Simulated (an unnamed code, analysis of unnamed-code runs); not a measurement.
**Preparing MgB2C2 (Pnnm) as a host crystal**

Aim: the runs on the perfect crystal MgB2C2 (Pnnm) that a defect calculation needs first.

Main program and level: unnamed code; plane-wave PAW DFT, PBEsol; single point of the host's primitive cell on a dense mesh; PAW set soft_1, in the first sound run; inputs show where later runs differ.

Most raw output is cut from this account.

**1. The starting structure**

It takes space group Pnnm (No. 58, orthorhombic). The conventional cell has a = 4.617 Å, b = 7.171 Å, c = 2.766 Å, α = 90.00°, β = 90.00°, γ = 90.00°. Nearest to Mg lie 6 C at 2.33 to 2.39 Å and 6 B at 2.42 to 2.44 Å. Nearest to B lie 3 C at 1.57 to 1.59 Å and 3 Mg at 2.42 to 2.44 Å. C has 3 B at 1.57 to 1.59 Å and 3 Mg at 2.33 to 2.39 Å nearest. Farther neighbours are not listed.

**2. Primitive cell on a dense mesh**

A dense mesh gives the host's converged energy, against which the supercell's sampling is tested.

File dense/input.yaml:

```yaml
crystal:
  lattice:
    - [4.6171364732, 0.0, 0.0]
    - [0.0, 7.1705446614, 0.0]
    - [0.0, 0.0, 2.765922915]
  atoms:
    - { symbol: Mg, position: [0.5, 0.5, 0.5] }
    - { symbol: Mg, position: [0.0, 0.0, 0.0] }
    - { symbol: B, position: [0.8841371796, 0.7295992314, 0.5] }
    - { symbol: B, position: [0.1158628204, 0.2704007686, 0.5] }
    - { symbol: B, position: [0.6158628204, 0.2295992314, 0.0] }
    - { symbol: B, position: [0.3841371796, 0.7704007686, 0.0] }
    - { symbol: C, position: [0.7843144079, 0.2208155935, 0.5] }
    - { symbol: C, position: [0.2156855921, 0.7791844065, 0.5] }
    - { symbol: C, position: [0.7156855921, 0.7208155935, 0.0] }
    - { symbol: C, position: [0.2843144079, 0.2791844065, 0.0] }
basis:
  ecutwfc: 420
  xc_grid: 2
hamiltonian:
  xc: pbesol
  pseudopotentials: { kind: paw, paw: { folder: soft_1 }, xc_functional: pbe }
kpoints:
  mp_grid: { grid: [6, 4, 10] }
scf:
  occupations: { method: fermi_dirac, width: 0.01 }
  max_iter: 80
```

Launch:

```
$ dft run input.yaml --threads 4 --pin off --max-ram 7536MiB --backend cpu --events-out ev --progress --plain --runs-dir out
```

Elapsed: 3.1 s, on 4 threads of Arm Neoverse V1, shared host; peak memory 0.46 GiB; 12 s of CPU time.

**3. Self-consistent run**

This step: plane-wave PAW DFT, PBEsol; single point of the defect-free supercell, a test of its k-points; PAW set soft_1 (unnamed code).

System of this step: MgB2C2 (Pnnm). The cell holds 60 atoms: 12 Mg, 24 B and 24 C. Its edges and angles: a = 8.528 Å, b = 8.528 Å, c = 8.298 Å, α = 90.0°, β = 90.0°, γ = 65.6°.

File pristine.sampling/input.yaml:

```yaml
crystal:
  lattice:
    - [4.6171364732, 7.1705446614, 0.0]
    - [-4.6171364732, 7.1705446614, 0.0]
    - [0.0, 0.0, 8.2977687449]
  atoms:
    - { symbol: Mg, position: [0.0, 0.5, 0.1666666667] }
    - { symbol: Mg, position: [0.5, 0.0, 0.1666666667] }
    - { symbol: Mg, position: [0.0, 0.0, 0.0] }
    - { symbol: Mg, position: [0.5, 0.5, 0.0] }
    - { symbol: B, position: [0.3068682055, 0.4227310259, 0.1666666667] }
    - { symbol: B, position: [0.8068682055, 0.9227310259, 0.1666666667] }
    - { symbol: B, position: [0.1931317945, 0.0772689741, 0.1666666667] }
    - { symbol: B, position: [0.6931317945, 0.5772689741, 0.1666666667] }
[... 48 atom lines left out ...]
    - { symbol: C, position: [0.2182505928, 0.5025650007, 0.6666666667] }
    - { symbol: C, position: [0.7182505928, 0.0025650007, 0.6666666667] }
    - { symbol: C, position: [0.2817494072, 0.9974349993, 0.6666666667] }
    - { symbol: C, position: [0.7817494072, 0.4974349993, 0.6666666667] }
basis:
  ecutwfc: 420
  xc_grid: 2
hamiltonian:
  xc: pbesol
  pseudopotentials: { kind: paw, paw: { folder: soft_1 }, xc_functional: pbe }
kpoints:
  mp_grid: { grid: [1, 1, 1] }
scf:
  occupations: { method: fermi_dirac, width: 0.01 }
  max_iter: 80
```

The job ended after 2.5 s (4 threads; peak memory 0.63 GiB).

Numbers from this step:

| Quantity | Value |
| --- | --- |
| energy over dense mesh | -0.01050 eV/atom |

**4. Defect free supercell relaxed from its symmetric sites**

This cell, the one that will hold the defects, is built from the relaxed host. Its coarser k-points can move the atoms a little, so it is relaxed from the symmetric sites, as the reference for the test of stability.

This step: plane-wave PAW DFT, PBEsol; relaxation of the defect-free supercell from its symmetric sites; PAW set soft_1 (unnamed code).

pristine.symmetric/input.yaml, as its differences from pristine.sampling/input.yaml of step 3:

```diff
@@ -77 +77,12 @@
   max_iter: 80
+output:
+  forces: true
+relax:
+  f_tol: 0.01
+  max_steps: 60
+  escape_saddle: false
+checkpoint:
+  write: "../pristine.symmetric.run"
+  compress: false
+  write_wavefunctions: false
+  write_every: 100000
```

The job ended after 10 s (4 threads; peak memory 0.66 GiB).

Relaxation path:

```csv
step,energy less that of the first step (eV),largest force component (eV/Å)
1,0.0000,0.3213
2,-0.0556,0.2186
3,-0.0798,0.0491
4,-0.0835,0.0171
5,-0.0842,0.0028
```

Forces are held to the 48 operations that the run works with; a distortion that breaks them can't arise in this run.

The atoms that moved most (Å):

```csv
atom,dx,dy,dz,length
B8,0.033,-0.013,0.000,0.036
B6,-0.033,0.013,0.000,0.036
B26,-0.033,0.013,0.000,0.036
B28,0.033,-0.013,0.000,0.036
B48,0.033,-0.013,0.000,0.036
B46,-0.033,0.013,0.000,0.036
B7,0.033,-0.013,0.000,0.036
B27,0.033,-0.013,0.000,0.036
```

The relaxation ends 1.4 meV an atom lower, with a largest force component of 0.0028 eV/Å.

**5. Defect free supercell relaxed from displaced atoms**

This step: plane-wave PAW DFT, PBEsol; relaxation of the defect-free supercell from random displacements, a test of the host's stability; PAW set soft_1 (unnamed code).

pristine.rattled/input.yaml, as its differences from pristine.symmetric/input.yaml of step 4:

```diff
@@ -81,6 +81,6 @@
   f_tol: 0.01
-  max_steps: 60
-  escape_saddle: false
+  max_steps: 120
+  random_displacement: { amplitude: 0.08, seed: 8529 }
 checkpoint:
-  write: "../pristine.symmetric.run"
+  write: "../pristine.rattled.run"
   compress: false
```

The job ended after 11 s (4 threads; peak memory 0.67 GiB).

Relaxation path:

```csv
step,energy less that of the first step (eV),largest force component (eV/Å)
1,0.0000,5.8433
2,-3.9624,2.8479
3,-5.1636,0.0863
4,-5.1710,0.0108
5,-5.1711,0.0030
```

The atoms that moved most (Å, from the sites as typed, ahead of the random displacement, the mean shift of all atoms taken out):

```csv
atom,dx,dy,dz,length
B8,0.033,-0.013,0.000,0.035
B28,0.033,-0.013,0.000,0.035
B26,-0.033,0.013,0.000,0.035
B46,-0.033,0.013,0.000,0.035
B6,-0.033,0.013,0.000,0.035
B48,0.033,-0.013,0.000,0.035
B10,0.033,0.013,0.000,0.035
B31,-0.033,-0.013,0.000,0.035
```

The relaxation ends 86 meV an atom lower than the displaced start, with a largest force component of 0.0030 eV/Å.

**6. What came out**

```
supercell relaxed in its symmetry less the displaced and relaxed one : 0.000 eV
energy an atom at the zone centre alone less that on the dense mesh  : -0.011 eV
```

What this shows: Step 4: From the first step to the last the energy fell by 0.084 eV, and the largest move was 0.036 Å (B6 and 23 other atoms alike). Step 5: The energy fell by 5.171 eV from the randomly displaced start; against the sites as typed, B8 ends farthest off, by 0.04 Å, once the mean shift is taken out. The displaced cell ends within 0.01 eV of the symmetric one relaxed in its symmetry, so no lower structure shows in this supercell. All at zero temperature.

[Logs are printed without paths, hosts, clocks, repeated set-up lines and the standing remarks that a program may print on its own settings, such as how far it seeks lower states.]

[Hosts, paths, dates, database ids (printed as entryN), source tags and the programs' standing remarks are cut or masked in the printed files.]

[Runs of the host that timed out are not shown.]

[For some hosts the program warned that the k-mesh of the response run may be too coarse for force constants and the static dielectric constant; such warnings are not always shown.]

[The program warned that the k-mesh of a response run behind this text may be too coarse: force constants, and the static dielectric constant and all else formed from them, are not shown converged.]
